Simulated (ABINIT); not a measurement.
Planning a run of ABINIT 10.8.3 on BaHI (P4/nmm). The input:

```
acell 3*1.0 Angstrom
rprim 
  4.828000000000 0.000000000000 0.000000000000
  0.000000000000 4.828000000000 0.000000000000
  0.000000000000 0.000000000000 7.867000000000
ntypat 3
znucl 56 1 53
natom 6
typat 1 1 2 2 3 3
xred 
  0.000000000000 0.500000000000 0.190000000000
  0.500000000000 0.000000000000 0.810000000000
  0.000000000000 0.000000000000 0.000000000000
  0.500000000000 0.500000000000 0.000000000000
  0.000000000000 0.500000000000 0.680000000000
  0.500000000000 0.000000000000 0.320000000000
pp_dirpath "pseudos"
pseudos "Ba.upf, H.upf, I.upf"
ecut 31
ngkpt 2 2 1
nshiftk 1
shiftk 0 0 0
kptopt 1
chksymbreak 0
istwfk *1
occopt 1
irdwfk 1
optdriver 3
nband 156
ecuteps 4.5
inclvkb 2
awtr 1
symchi 1
indata_prefix "in"
outdata_prefix "out"
tmpdata_prefix "tmp"
```

```sh
OMP_NUM_THREADS=1 mpirun -n 8 abinit run.abi > log
```

How long will it take on 8 MPI ranks of Arm Neoverse N1, host not shared, and how much memory?

It took 24 s; on shared hardware allow 12 s to 49 s. Peak host memory was 2 GiB.

[Paths, hosts, dates, memory and timing lines, banners, echoed tables and standing remarks are left out of the program output.]

[Logs are printed without paths, hosts, clocks, repeated set-up lines and the standing remarks that a program may print on its own settings, such as how far it seeks lower states.]

[Runs of the session that timed out or met a known fault of the program may be left out.]

[Hosts, paths, dates, database ids (printed as entryN), source tags and the programs' standing remarks are cut or masked in the printed files.]

[G0W0 gaps are taken among the corrected bands and points alone; a level outside them can change the order at an edge.]

[Where the unnamed code stands beside ABINIT at settings called matched, ABINIT's density can come from a denser mesh and the files from another edition; pairs whose starting gaps differed by over 0.03 eV were left out, so agreement reads better than it is.]
